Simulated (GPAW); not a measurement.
### Li2Se (Fm-3m): one start, several treatments of the self-energy

It takes space group Fm-3m (No. 225, cubic). Conventional cell: a = 6.005 Å, b = 6.005 Å, c = 6.005 Å, α = 90.00°, β = 90.00°, γ = 90.00°. Nearest to Li lie 4 Se at 2.60 Å. Nearest to Se lie 8 Li at 2.60 Å. Farther neighbours and most contacts between anions are not listed.

* method: DFT, PBE, plane waves, PAW (and 3 further levels or steps)
* program: GPAW 26.7.0
* settings of one run: cutoff 600 eV, GPAW PAW setups 1.2.1 data release, 4×4×4 k-mesh, nbands 495
* cost: 6 runs, 17 min in all on 4 MPI ranks of Arm Neoverse V2, shared host (the runs of this entry)
* notes: The cell and positions come from the Crystallography Open Database and are kept as given unless a step says otherwise. Limits: no spin-orbit coupling. Bands and cutoff are finite, so the gap is not at the basis limit. The miss can reach some tenths of an eV and take either sign; the mesh is an error of its own. The program warns of a poor linear fit in the extrapolation of some level, so the extrapolated values are rough. The 4×4×4 mesh is coarse for this cell, which bears on the long-range parts of exchange and screening.
* G0W0, Godby-Needs plasmon pole: 4.423 eV
* one-shot HSE06: 3.799 eV
* G0W0, extrapolated in the cutoff: 4.543 eV
* one-shot PBE0: 4.487 eV
* G0W0, full frequency, Hilbert transform: 4.477 eV
* known limits: not at the basis limit; no spin-orbit coupling; coarse k mesh

One-shot HSE06: −0.623 eV against G0W0, Godby-Needs plasmon pole. G0W0, extrapolated in the cutoff: +0.121 eV against G0W0, Godby-Needs plasmon pole, at other bands or cutoff, so not like for like.

[Runs of the session that timed out or met a known fault of the program may be left out.]

[Hosts, paths, dates, database ids (printed as entryN), source tags and the programs' standing remarks are cut or masked in the printed files.]
